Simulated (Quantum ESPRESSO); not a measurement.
# HfS2 (P-3m1): functionals and potentials for phonons

Aim: how far do the phonons of HfS2 (P-3m1) hang on the functional and the potentials?

Program: Quantum ESPRESSO 7.5. Level of theory: DFT LDA, scalar-relativistic, plane waves, PseudoDojo norm-conserving pseudopotentials. Results are calculated unless marked as measured.

Experimental background.

For HfS2, 1T layered (bulk crystal), “Stress-Tuned Optical Transitions in Layered 1T-MX2 (M=Hf, Zr, Sn; X=S, Se) Crystals” (2022, pmc:9565717) quotes earlier work: lattice constant a (a, quoted experimental value) 3.63 Å [Literature value; measurement temperature not stated.]; lattice constant c (c, quoted experimental value) 5.86 Å [Literature value; measurement temperature not stated.].

For HfS2, 1T octahedral layered (bulk crystal), “Stress-Tuned Optical Transitions in Layered 1T-MX2 (M= Hf, Zr, Sn; X= S, Se) Crystals” (2022, arxiv:2210.12074) quotes earlier work: band gap (fundamental indirect gap, quoted from earlier experiment) 1.96 eV [Literature value; other experiments cited in the same table give 1.80 and 1.87 eV.].

For HfS2, 1T (CVT-grown single crystal with iodine transport agent, 300 K), “The effect of temperature and excitation energy on Raman scattering in bulk HfS2” (2022, arxiv:2212.05924) gives, by Raman scattering, 1.96 eV excitation: Raman mode (Eg (in-plane) at Gamma) 260.8 cm⁻¹; Raman mode (A1g (out-of-plane) at Gamma) 337.4 cm⁻¹.

Most raw output is cut from this account.

### Step 1. Set-up

Symmetry: P-3m1, No. 164, trigonal system. Conventional cell: a = 3.640 Å, b = 3.640 Å, c = 6.056 Å, α = 90.00°, β = 90.00°, γ = 120.00°. Nearest to Hf lie 6 S at 2.54 Å. S has 3 Hf at 2.54 Å nearest. Farther neighbours and most contacts between anions are not listed.

Coordinates:

```
CELL_PARAMETERS angstrom
3.63966 0.00000 0.00000
-1.81983 3.15204 0.00000
0.00000 0.00000 6.05556
ATOMIC_POSITIONS crystal
Hf 0.00000 0.00000 0.00000
S 0.66667 0.33333 0.76395
S 0.33333 0.66667 0.23605
```

### Step 2. A first look

A cheap run with smearing and empty bands tells whether the crystal has a gap, which decides between fixed occupations and smearing later on.

Input file probe.in:

```
 &control
    calculation='scf',
    prefix='x',
    outdir='./tmp',
    pseudo_dir='./pseudo',
    tprnfor=.true.,
    tstress=.true.,
    verbosity='high',
 /
 &system
    ibrav=4,
    celldm(1)=6.87796849,
    celldm(3)=1.66376956,
    nat=3,
    ntyp=2,
    ecutwfc=58.0,
    occupations='smearing',
    smearing='gaussian',
    degauss=0.01,
 /
 &electrons
    conv_thr=1.0d-07,
    mixing_beta=0.7,
    electron_maxstep=100,
 /
ATOMIC_SPECIES
 Hf    178.4900  Hf.upf
 S      32.0600  S.upf
ATOMIC_POSITIONS crystal
 Hf     0.000000000   0.000000000   0.000000000
 S      0.666666670   0.333333330   0.763952050
 S      0.333333330   0.666666670   0.236047950
K_POINTS automatic
 6 6 4 0 0 0
```

Started as:

```
> OMP_NUM_THREADS=1 mpirun -n 4 pw.x -nk 4 -in probe.in > probe.out
```

Elapsed: 9.9 s, on 4 MPI ranks of Intel Xeon at 2.70GHz, shared host.

Numbers from this step:

| Property | Result |
| --- | --- |
| volume per atom | 23.16 Å³ |
| pressure | -4.536 GPa |
| gap on the k-mesh | 1.072 eV |

A gap of 1.1 eV opens on this mesh, so the crystal is taken as an insulator; the start stands at -4.5 GPa.

### Step 3. Relaxation

The relaxation runs at a cutoff a fifth above that of the response, since stress converges more slowly with the basis than frequencies do. Forces and stress are brought to rest with tight thresholds.

Input file relax.in:

```
 &control
    calculation='vc-relax',
    prefix='x',
    outdir='./tmp',
    pseudo_dir='./pseudo',
    tprnfor=.true.,
    tstress=.true.,
    forc_conv_thr=2.0d-05,
    etot_conv_thr=1.0d-07,
    nstep=40,
 /
 &system
    ibrav=4,
    celldm(1)=6.87796849,
    celldm(3)=1.66376956,
    nat=3,
    ntyp=2,
    ecutwfc=70,
    occupations='fixed',
    nbnd=14,
 /
 &electrons
    conv_thr=1.0d-11,
    mixing_beta=0.7,
    electron_maxstep=100,
 /
 &ions
 /
 &cell
    press_conv_thr=0.2,
 /
ATOMIC_SPECIES
 Hf    178.4900  Hf.upf
 S      32.0600  S.upf
ATOMIC_POSITIONS crystal
 Hf     0.000000000   0.000000000   0.000000000
 S      0.666666670   0.333333330   0.763952050
 S      0.333333330   0.666666670   0.236047950
K_POINTS automatic
 9 9 4 0 0 0
```

Started as:

```
> OMP_NUM_THREADS=1 mpirun -n 4 pw.x -nk 4 -in relax.in > relax.out
```

The job ended after 4.3 min (4 MPI ranks; 17 min of CPU time).

Step by step:

| step | energy less that of the first step (eV) | largest force (eV/Å) | pressure (GPa) | volume (Å³) |
| --- | --- | --- | --- | --- |
| 1 | 0.0000 | 0.3016 | -4.61 | 69.47 |
| 2 | -0.0372 | 0.0440 | -2.08 | 67.85 |
| 3 | -0.0483 | 0.2711 | -0.10 | 66.51 |
| 4 | -0.0518 | 0.2585 | 0.13 | 66.14 |
| 5 | -0.0557 | 0.2025 | 0.13 | 65.80 |
| 6 | -0.0594 | 0.1117 | 0.01 | 65.35 |
| 7 | -0.0617 | 0.0175 | -0.15 | 64.83 |
| 8 | -0.0636 | 0.0280 | -0.24 | 64.42 |
| 9 | -0.0669 | 0.0671 | -0.30 | 63.83 |
| 10 | -0.0713 | 0.0960 | -0.30 | 63.05 |
| 11 | -0.0761 | 0.1089 | -0.19 | 62.01 |
| 12 | -0.0781 | 0.0803 | -0.09 | 61.54 |
| 13 | -0.0788 | 0.0374 | -0.11 | 61.80 |
| 14 | -0.0790 | 0.0031 | -0.02 | 61.93 |
| 15 | -0.0790 | 0.0003 | 0.00 | 61.92 |
| 16 | -0.0788 | 0.0003 | -0.01 | 61.92 |

| conventional cell, symmetrised | before | after | change |
| --- | --- | --- | --- |
| a (Å) | 3.640 | 3.549 | -2.5 % |
| b (Å) | 3.640 | 3.549 | -2.5 % |
| c (Å) | 6.056 | 5.675 | -6.3 % |
| volume (Å³/atom) | 23.16 | 20.64 | -10.9 % |

The atoms that moved most (Å, as changes of fractional coordinates times the final cell):

| atom | dx | dy | dz | length |
| --- | --- | --- | --- | --- |
| S2 | 0.000 | 0.000 | -0.102 | 0.102 |
| S3 | 0.000 | 0.000 | 0.102 | 0.102 |

Final coordinates:

```
Hf S
1.0
     3.54950    0.00000    0.00000
    -1.77475    3.07396    0.00000
     0.00000    0.00000    5.67529
Hf S
1 2
Cartesian
  0.0000 0.0000 0.0000
  1.7747 1.0247 4.2337
  0.0000 2.0493 1.4416
```

The last row of the table of steps is pw.x's closing run on a basis chosen anew for the final cell, so its energy can jump.

This step gave:

| Property | Result |
| --- | --- |
| volume per atom | 20.64 Å³ |
| pressure | -0.005667 GPa |
| gap on the k-mesh | 0.6546 eV |

The volume changes by -10.9 % from the cell with which this run began.

### Step 4. Self-consistent run for the response

The response is built on this ground state, so it is converged far tighter than an energy would need. With a gap, occupations are fixed, which also allows the response to an electric field.

Input file scf.in:

```
 &control
    calculation='scf',
    prefix='x',
    outdir='./tmp',
    pseudo_dir='./pseudo',
    tprnfor=.true.,
    tstress=.true.,
 /
 &system
    ibrav=4,
    celldm(1)=6.70757895,
    celldm(3)=1.59890053,
    nat=3,
    ntyp=2,
    ecutwfc=58.0,
    occupations='fixed',
    nbnd=14,
 /
 &electrons
    conv_thr=1.0d-12,
    mixing_beta=0.7,
    electron_maxstep=100,
 /
ATOMIC_SPECIES
 Hf    178.4900  Hf.upf
 S      32.0600  S.upf
ATOMIC_POSITIONS crystal
 Hf     0.000000000   0.000000000   0.000000000
 S      0.666666667   0.333333333   0.745994855
 S      0.333333333   0.666666667   0.254005145
K_POINTS automatic
 9 9 4 0 0 0
```

Started as:

```
> OMP_NUM_THREADS=1 mpirun -n 4 pw.x -nk 4 -in scf.in > scf.out
```

It took 23 s on 4 MPI ranks.

Read from the output:

```
pressure          : -0.007667 GPa
gap on the k-mesh : 0.6545 eV
```

The cell stands at -0.0077 GPa, close enough for phonons.

### Step 5. Zone-centre response

At q = 0 one unit cell holds all displacements; symmetry groups them into irreducible representations that are solved one by one. The response to a field gives ε∞ and the Born charges, which polar modes need.

Input file ph.in:

```
phonons
 &inputph
    prefix='x',
    outdir='./tmp',
    fildyn='g.dyn',
    tr2_ph=1.0d-18,
    epsil=.true.,
 /
0.000000000000 0.000000000000 0.000000000000
```

Started as:

```
> OMP_NUM_THREADS=1 mpirun -n 4 ph.x -nk 4 -in ph.in > ph.out
```

Run time: 5.3 min. Hardware: 4 MPI ranks.

Read from the output:

```yaml
miss_of_the_charge_sum_rule: 0.09938 e
largest_acoustic_frequency_at_the_zone_centre_before_the_sum_rule: 0.66 cm⁻¹
highest_optical_zone_centre_mode_no_lo_to_term: 334.8 cm⁻¹
lowest_optical_zone_centre_mode: 154.7 cm⁻¹
mean_high_frequency_dielectric_constant: 10.75
largest_born_charge_in_size_third_of_the_trace: 5.412 e
```

Born charge (rows field, columns displacement), before the sum rule (e), principal values of the symmetric part by kind of site:

| atom | atoms with these values | low | middle | high | mean |
| --- | --- | --- | --- | --- | --- |
| Hf1 | 1 | 2.15 | 7.04 | 7.04 | 5.41 |
| S2 | 2 | -3.57 | -3.57 | -1.08 | -2.74 |

In full for Hf1:

```
7.04 0.00 0.00
0.00 7.04 0.00
0.00 0.00 2.15
```

High-frequency dielectric tensor:

```
12.75  0.00  0.00
 0.00 12.75  0.00
 0.00  0.00  6.74
```

The acoustic modes at Γ come out as far as 0.7 cm⁻¹ from zero, where they should vanish, a small numerical error; the Born charges miss their sum rule by 0.099 e, too much: mesh or cutoff is short for the field response.

### Step 6. Modes with the sum rule

A rigid shift of the crystal must cost nothing, but grids and finite bases break this; the acoustic sum rule is imposed before the matrix is diagonalised again. With Born charges the intensities follow, and the static dielectric tensor.

Input file dynmat.in:

```
 &input
    fildyn='g.dyn',
    asr='crystal',
    fileig='dynmat.eig',
    lperm=.true.,
 /
```

Started as:

```
> dynmat.x -in dynmat.in > dynmat.out
```

Wall time 0.68 s (1 thread).

Numbers from this step:

| Property | Result |
| --- | --- |
| mean static dielectric constant | 34.52 |

Unit eigenvectors of the mass-weighted matrix after the sum rule; no LO-TO term. Modes at Γ, with each element's share of the kinetic energy:

| mode | frequency (cm⁻¹) | symmetry | Hf % | S % |
| --- | --- | --- | --- | --- |
| 1 | 0.0 | acoustic | 74 | 26 |
| 2 | 0.0 | acoustic | 74 | 26 |
| 3 | 0.0 | acoustic | 74 | 26 |
| 4 | 154.7 | Eu | 26 | 74 |
| 5 | 154.7 | Eu | 26 | 74 |
| 6 | 265.0 | Eg | 0 | 100 |
| 7 | 265.0 | Eg | 0 | 100 |
| 8 | 308.6 | A2u | 26 | 74 |
| 9 | 334.8 | A1g | 0 | 100 |

Displacements in mode 4 (154.7 cm⁻¹), the largest set to 1:
```
Hf1 -0.36 -0.09  0.00
S2   1.00  0.24  0.00
S3   1.00  0.24  0.00
```

Displacements in mode 8 (308.6 cm⁻¹), the largest set to 1:
```
Hf1  0.00  0.00 -0.36
S2   0.00  0.00  1.00
S3   0.00  0.00  1.00
```

Degenerate modes summed, no LO-TO term. Infrared lines, with heights relative to the strongest:

| position (cm⁻¹) | lines merged | label | IR intensity, relative |
| --- | --- | --- | --- |
| 155 | 2 | Eu | 100 |
| 265 | 2 | Eg | 0.0 |
| 309 | 1 | A2u | 4.6 |
| 335 | 1 | A1g | 0.0 |

Static dielectric tensor (ions relaxed, fixed cell):

```
48.00  0.00  0.00
 0.00 48.00  0.00
 0.00  0.00  7.56
```

The rule moves no optical mode by more than 0.1 cm⁻¹.

### Step 7. Modes along a direction of q (1 0 0)

A longitudinal polar mode sets up a macroscopic field that stiffens it; the term hangs on the direction from which q goes to zero.

Input file dynmat.in:

```
 &input
    fildyn='g.dyn',
    asr='crystal',
    fileig='dynmat.eig',
    q(1)=1.0,
    q(2)=0.0,
    q(3)=0.0,
 /
```

Started as:

```
> dynmat.x -in dynmat.in > dynmat.out
```

Run time: 0.7 s. Hardware: 1 thread.

This step gave:

| Property | Result |
| --- | --- |
| highest mode moved by the LO-TO term | 300.1 cm⁻¹ |

Zone-centre frequencies as printed; negative means imaginary. Modes:

| mode | frequency (cm⁻¹) |
| --- | --- |
| 1 | 0 |
| 2 | 0 |
| 3 | 0 |
| 4 | 154.7 |
| 5 | 265 |
| 6 | 265 |
| 7 | 300.1 |
| 8 | 308.6 |
| 9 | 334.8 |

The field moves one mode, from 155 to 300 cm⁻¹; the others stay.

### Step 8. The LO-TO splitting (0 0 1)

Input file dynmat.in:

```
 &input
    fildyn='g.dyn',
    asr='crystal',
    fileig='dynmat.eig',
    q(1)=0.0,
    q(2)=0.0,
    q(3)=1.0,
 /
```

Started as:

```
> dynmat.x -in dynmat.in > dynmat.out
```

The job ended after 0.72 s (1 thread).

Numbers from this step:

```yaml
highest_mode_moved_by_the_lo_to_term: 326.9 cm⁻¹
```

Zone-centre frequencies as printed; negative means imaginary. Modes:

| mode | frequency (cm⁻¹) |
| --- | --- |
| 1 | 0 |
| 2 | 0 |
| 3 | 0 |
| 4 | 154.7 |
| 5 | 154.7 |
| 6 | 265 |
| 7 | 265 |
| 8 | 326.9 |
| 9 | 334.8 |

The field moves one mode, from 309 to 327 cm⁻¹; the others stay.

### Step 9. Modes along a direction of q (1 1 1)

Input file dynmat.in:

```
 &input
    fildyn='g.dyn',
    asr='crystal',
    fileig='dynmat.eig',
    q(1)=1.0,
    q(2)=1.0,
    q(3)=1.0,
 /
```

Started as:

```
> dynmat.x -in dynmat.in > dynmat.out
```

Run time: 0.74 s. Hardware: 1 thread.

This step gave:

* highest mode moved by the LO-TO term: 320.1 cm⁻¹

Zone-centre frequencies as printed; negative means imaginary. Modes:

| mode | frequency (cm⁻¹) |
| --- | --- |
| 1 | 0 |
| 2 | 0 |
| 3 | 0 |
| 4 | 154.7 |
| 5 | 265 |
| 6 | 265 |
| 7 | 267.2 |
| 8 | 320.1 |
| 9 | 334.8 |

The field moves 2 modes; the highest of them now lies at 320 cm⁻¹, where the highest that moved away lay at 309.

### Step 10. Relaxing the cell and atoms, PBE, PseudoDojo NC

Each level has its own equilibrium cell, and frequencies belong to that cell.

The potential files change with the level, under the same file names as before.

This step: DFT PBE, scalar-relativistic, plane waves, PseudoDojo norm-conserving pseudopotentials (Quantum ESPRESSO 7.5).

relax.in, as its differences from that of step 3:

```diff
@@ -13,4 +13,4 @@
     ibrav=4,
-    celldm(1)=6.87796849,
-    celldm(3)=1.66376956,
+    celldm(1)=6.70757895,
+    celldm(3)=1.59890053,
     nat=3,
@@ -36,4 +36,4 @@
  Hf     0.000000000   0.000000000   0.000000000
- S      0.666666670   0.333333330   0.763952050
- S      0.333333330   0.666666670   0.236047950
+ S      0.666666667   0.333333333   0.745994855
+ S      0.333333333   0.666666667   0.254005145
 K_POINTS automatic
```

Started as:

```
> OMP_NUM_THREADS=1 mpirun -n 4 pw.x -nk 4 -in relax.in > relax.out
```

Elapsed: 4.4 min, on 4 MPI ranks.

Step by step:

| step | energy less that of the first step (eV) | largest force (eV/Å) | pressure (GPa) | volume (Å³) |
| --- | --- | --- | --- | --- |
| 1 | 0.0000 | 0.4554 | 7.62 | 61.92 |
| 2 | -0.0784 | 0.1559 | 2.47 | 64.36 |
| 3 | -0.0929 | 0.3330 | 0.61 | 65.67 |
| 4 | -0.1022 | 0.3614 | -0.29 | 66.71 |
| 5 | -0.1095 | 0.3225 | -0.58 | 67.43 |
| 6 | -0.1183 | 0.2311 | -0.65 | 68.27 |
| 7 | -0.1276 | 0.0772 | -0.42 | 69.36 |
| 8 | -0.1336 | 0.0674 | -0.02 | 70.34 |
| 9 | -0.1387 | 0.1444 | 0.31 | 71.08 |
| 10 | -0.1459 | 0.1808 | 0.60 | 72.01 |
| 11 | -0.1543 | 0.1461 | 0.72 | 73.33 |
| 12 | -0.1587 | 0.0541 | 0.48 | 74.76 |
| 13 | -0.1599 | 0.0068 | 0.22 | 75.86 |
| 14 | -0.1604 | 0.0076 | 0.04 | 76.94 |
| 15 | -0.1605 | 0.0028 | 0.00 | 77.44 |
| 16 | -0.1605 | 0.0005 | 0.00 | 77.49 |
| 17 | -0.1605 | 0.0001 | 0.00 | 77.48 |
| 18 | -0.1615 | 0.0001 | 0.02 | 77.48 |

| cell as run | before | after | change |
| --- | --- | --- | --- |
| a (Å) | 3.549 | 3.651 | +2.8 % |
| b (Å) | 3.549 | 3.651 | +2.8 % |
| c (Å) | 5.675 | 6.714 | +18.3 % |
| volume (Å³/atom) | 20.64 | 25.83 | +25.1 % |

The atoms that moved most (Å, as changes of fractional coordinates times the final cell):

| atom | dx | dy | dz | length |
| --- | --- | --- | --- | --- |
| S3 | 0.000 | 0.000 | -0.260 | 0.260 |
| S2 | 0.000 | 0.000 | 0.260 | 0.260 |

Final coordinates:

```
Hf S
1.0
     3.65052    0.00000    0.00000
    -1.82526    3.16145    0.00000
     0.00000    0.00000    6.71384
Hf S
1 2
Direct
  0.00000 0.00000 0.00000
  0.66667 0.33333 0.78475
  0.33333 0.66667 0.21525
```

This step gave:

* volume per atom: 25.83 Å³
* pressure: 0.017 GPa
* gap on the k-mesh: 1.292 eV

The volume changes by +25.1 % from the cell with which this run began.

### Step 11. Ground state, PBE, PseudoDojo NC

scf.in, as its differences from that of step 4:

```diff
@@ -10,4 +10,4 @@
     ibrav=4,
-    celldm(1)=6.70757895,
-    celldm(3)=1.59890053,
+    celldm(1)=6.89848737,
+    celldm(3)=1.83914445,
     nat=3,
@@ -28,4 +28,4 @@
  Hf     0.000000000   0.000000000   0.000000000
- S      0.666666667   0.333333333   0.745994855
- S      0.333333333   0.666666667   0.254005145
+ S      0.666666667   0.333333333   0.784751212
+ S      0.333333333   0.666666667   0.215248788
 K_POINTS automatic
```

Started as:

```
> OMP_NUM_THREADS=1 mpirun -n 4 pw.x -nk 4 -in scf.in > scf.out
```

Run time: 32 s. Hardware: 4 MPI ranks.

This step gave:

```yaml
pressure: 0.015 GPa
```

### Step 12. Zone-centre response, PBE, PseudoDojo NC

It starts from a fresh copy of the ground state of step 11.

ph.in is that of step 5.

Started as:

```
> OMP_NUM_THREADS=1 mpirun -n 4 ph.x -nk 4 -in ph.in > ph.out
```

Run time: 8.3 min. Hardware: 4 MPI ranks.

Read from the output:

* miss of the charge sum rule: 0.05133 e
* largest acoustic frequency at the zone centre before the sum rule: 0.46 cm⁻¹
* highest optical zone-centre mode (no LO-TO term): 314.9 cm⁻¹
* lowest optical zone-centre mode: 141.7 cm⁻¹
* mean high-frequency dielectric constant: 7.125
* largest Born charge in size (third of the trace): 4.958 e

Born charge (rows field, columns displacement), before the sum rule (e), principal values of the symmetric part by kind of site:

| atom | atoms with these values | low | middle | high | mean |
| --- | --- | --- | --- | --- | --- |
| Hf1 | 1 | 1.38 | 6.75 | 6.75 | 4.96 |
| S2 | 2 | -3.40 | -3.40 | -0.69 | -2.50 |

In full for S2:

```
-3.40  0.00  0.00
 0.00 -3.40  0.00
 0.00  0.00 -0.69
```

The acoustic modes at Γ come out as far as 0.5 cm⁻¹ from zero, where they should vanish, a small numerical error; the Born charges miss their sum rule by 0.051 e, too much: mesh or cutoff is short for the field response.

### Step 13. Modes with the sum rule, PBE, PseudoDojo NC

Input file dynmat.in:

```
 &input
    fildyn='g.dyn',
    asr='crystal',
    fileig='dynmat.eig',
    lperm=.true.,
 /
```

Started as:

```
> dynmat.x -in dynmat.in > dynmat.out
```

It took 0.71 s on 1 thread.

Numbers from this step:

```yaml
mean_static_dielectric_constant: 27.66
```

Unit eigenvectors of the mass-weighted matrix after the sum rule; no LO-TO term. Modes at Γ, with each element's share of the kinetic energy:

| mode | frequency (cm⁻¹) | symmetry | Hf % | S % |
| --- | --- | --- | --- | --- |
| 1 | 0.0 | acoustic | 74 | 26 |
| 2 | 0.0 | acoustic | 74 | 26 |
| 3 | 0.0 | acoustic | 74 | 26 |
| 4 | 141.7 | Eu | 26 | 74 |
| 5 | 141.7 | Eu | 26 | 74 |
| 6 | 249.8 | Eg | 0 | 100 |
| 7 | 249.8 | Eg | 0 | 100 |
| 8 | 301.8 | A2u | 26 | 74 |
| 9 | 314.9 | A1g | 0 | 100 |

Displacements in mode 4 (141.7 cm⁻¹), the largest set to 1:
```
Hf1 -0.36  0.06  0.00
S2   1.00 -0.16  0.00
S3   1.00 -0.16  0.00
```

Displacements in mode 9 (314.9 cm⁻¹), the largest set to 1:
```
Hf1  0.00  0.00  0.00
S2   0.00  0.00  1.00
S3   0.00  0.00 -1.00
```

With PBE and PseudoDojo NC the highest optical mode lies at 315 cm⁻¹, -6.0 % from the first level, in a cell 25.1 % larger.

### Step 14. A frozen mode, PBE, PseudoDojo NC

The atoms are moved along one mode, by 0.015 Å at most in any Cartesian component, and the restoring forces give its frequency without the response code: a check of the response kernel of this functional.

Input file frozen.in:

```
 &control
    calculation='scf',
    prefix='x',
    outdir='./tmp',
    pseudo_dir='./pseudo',
    tprnfor=.true.,
 /
 &system
    ibrav=4,
    celldm(1)=6.89848737,
    celldm(3)=1.83914445,
    nat=3,
    ntyp=2,
    ecutwfc=58.0,
    occupations='fixed',
    nbnd=14,
 /
 &electrons
    conv_thr=1.0d-11,
    mixing_beta=0.7,
    electron_maxstep=100,
 /
ATOMIC_SPECIES
 Hf    178.4900  Hf.upf
 S      32.0600  S.upf
ATOMIC_POSITIONS crystal
 Hf     0.000000000   0.000000000   0.000000000
 S      0.666666667   0.333333333   0.786985404
 S      0.333333333   0.666666667   0.213014596
K_POINTS automatic
 9 9 4 0 0 0
```

Started as:

```
> OMP_NUM_THREADS=1 mpirun -n 4 pw.x -nk 4 -in frozen.in > frozen.out
```

Wall time 22 s (4 MPI ranks).

Numbers from this step:

- gap on the k-mesh: 1.336 eV
- frequency from the forces: 315.9 cm⁻¹
- frequency from linear response: 314.9 cm⁻¹

The forces give 315.9 cm⁻¹ against 314.9 cm⁻¹ from linear response after the sum rule.

### Step 15. Check by a frozen phonon, PBE, PseudoDojo NC

frozen.in, as its differences from that of step 14:

```diff
@@ -26,5 +26,5 @@
 ATOMIC_POSITIONS crystal
- Hf     0.000000000   0.000000000   0.000000000
- S      0.666666667   0.333333333   0.786985404
- S      0.333333333   0.666666667   0.213014596
+ Hf    -0.001337393   0.000277475   0.000000000
+ S      0.670389658   0.332561315   0.784751212
+ S      0.337056325   0.665894648   0.215248788
 K_POINTS automatic
```

It took 71 s on 4 MPI ranks; 4.7 min of CPU time.

This step gave:

| Property | Result |
| --- | --- |
| gap on the k-mesh | 1.297 eV |
| frequency from the forces | 142 cm⁻¹ |
| frequency from linear response | 141.7 cm⁻¹ |

The forces give 142.0 cm⁻¹ against 141.7 cm⁻¹ from linear response after the sum rule.

### Step 16. The LO-TO splitting (0 0 1)

Input file dynmat.in:

```
 &input
    fildyn='g.dyn',
    asr='crystal',
    fileig='dynmat.eig',
    q(1)=0.0,
    q(2)=0.0,
    q(3)=1.0,
 /
```

Started as:

```
> dynmat.x -in dynmat.in > dynmat.out
```

Elapsed: 0.69 s, on 1 thread.

This step gave:

* highest mode moved by the LO-TO term: 314.1 cm⁻¹

Zone-centre frequencies as printed; negative means imaginary. Modes:

| mode | frequency (cm⁻¹) |
| --- | --- |
| 1 | 0 |
| 2 | 0 |
| 3 | 0 |
| 4 | 141.7 |
| 5 | 141.7 |
| 6 | 249.8 |
| 7 | 249.8 |
| 8 | 314.1 |
| 9 | 314.9 |

The field moves one mode, from 302 to 314 cm⁻¹; the others stay.

[end of part 1 of 2]

[Host names and launcher messages were left out of these logs when they were recorded.]

[Logs are printed without paths, hosts, clocks, repeated set-up lines and the standing remarks that a program may print on its own settings, such as how far it seeks lower states.]

[Hosts, paths, dates, database ids (printed as entryN), source tags and the programs' standing remarks are cut or masked in the printed files.]
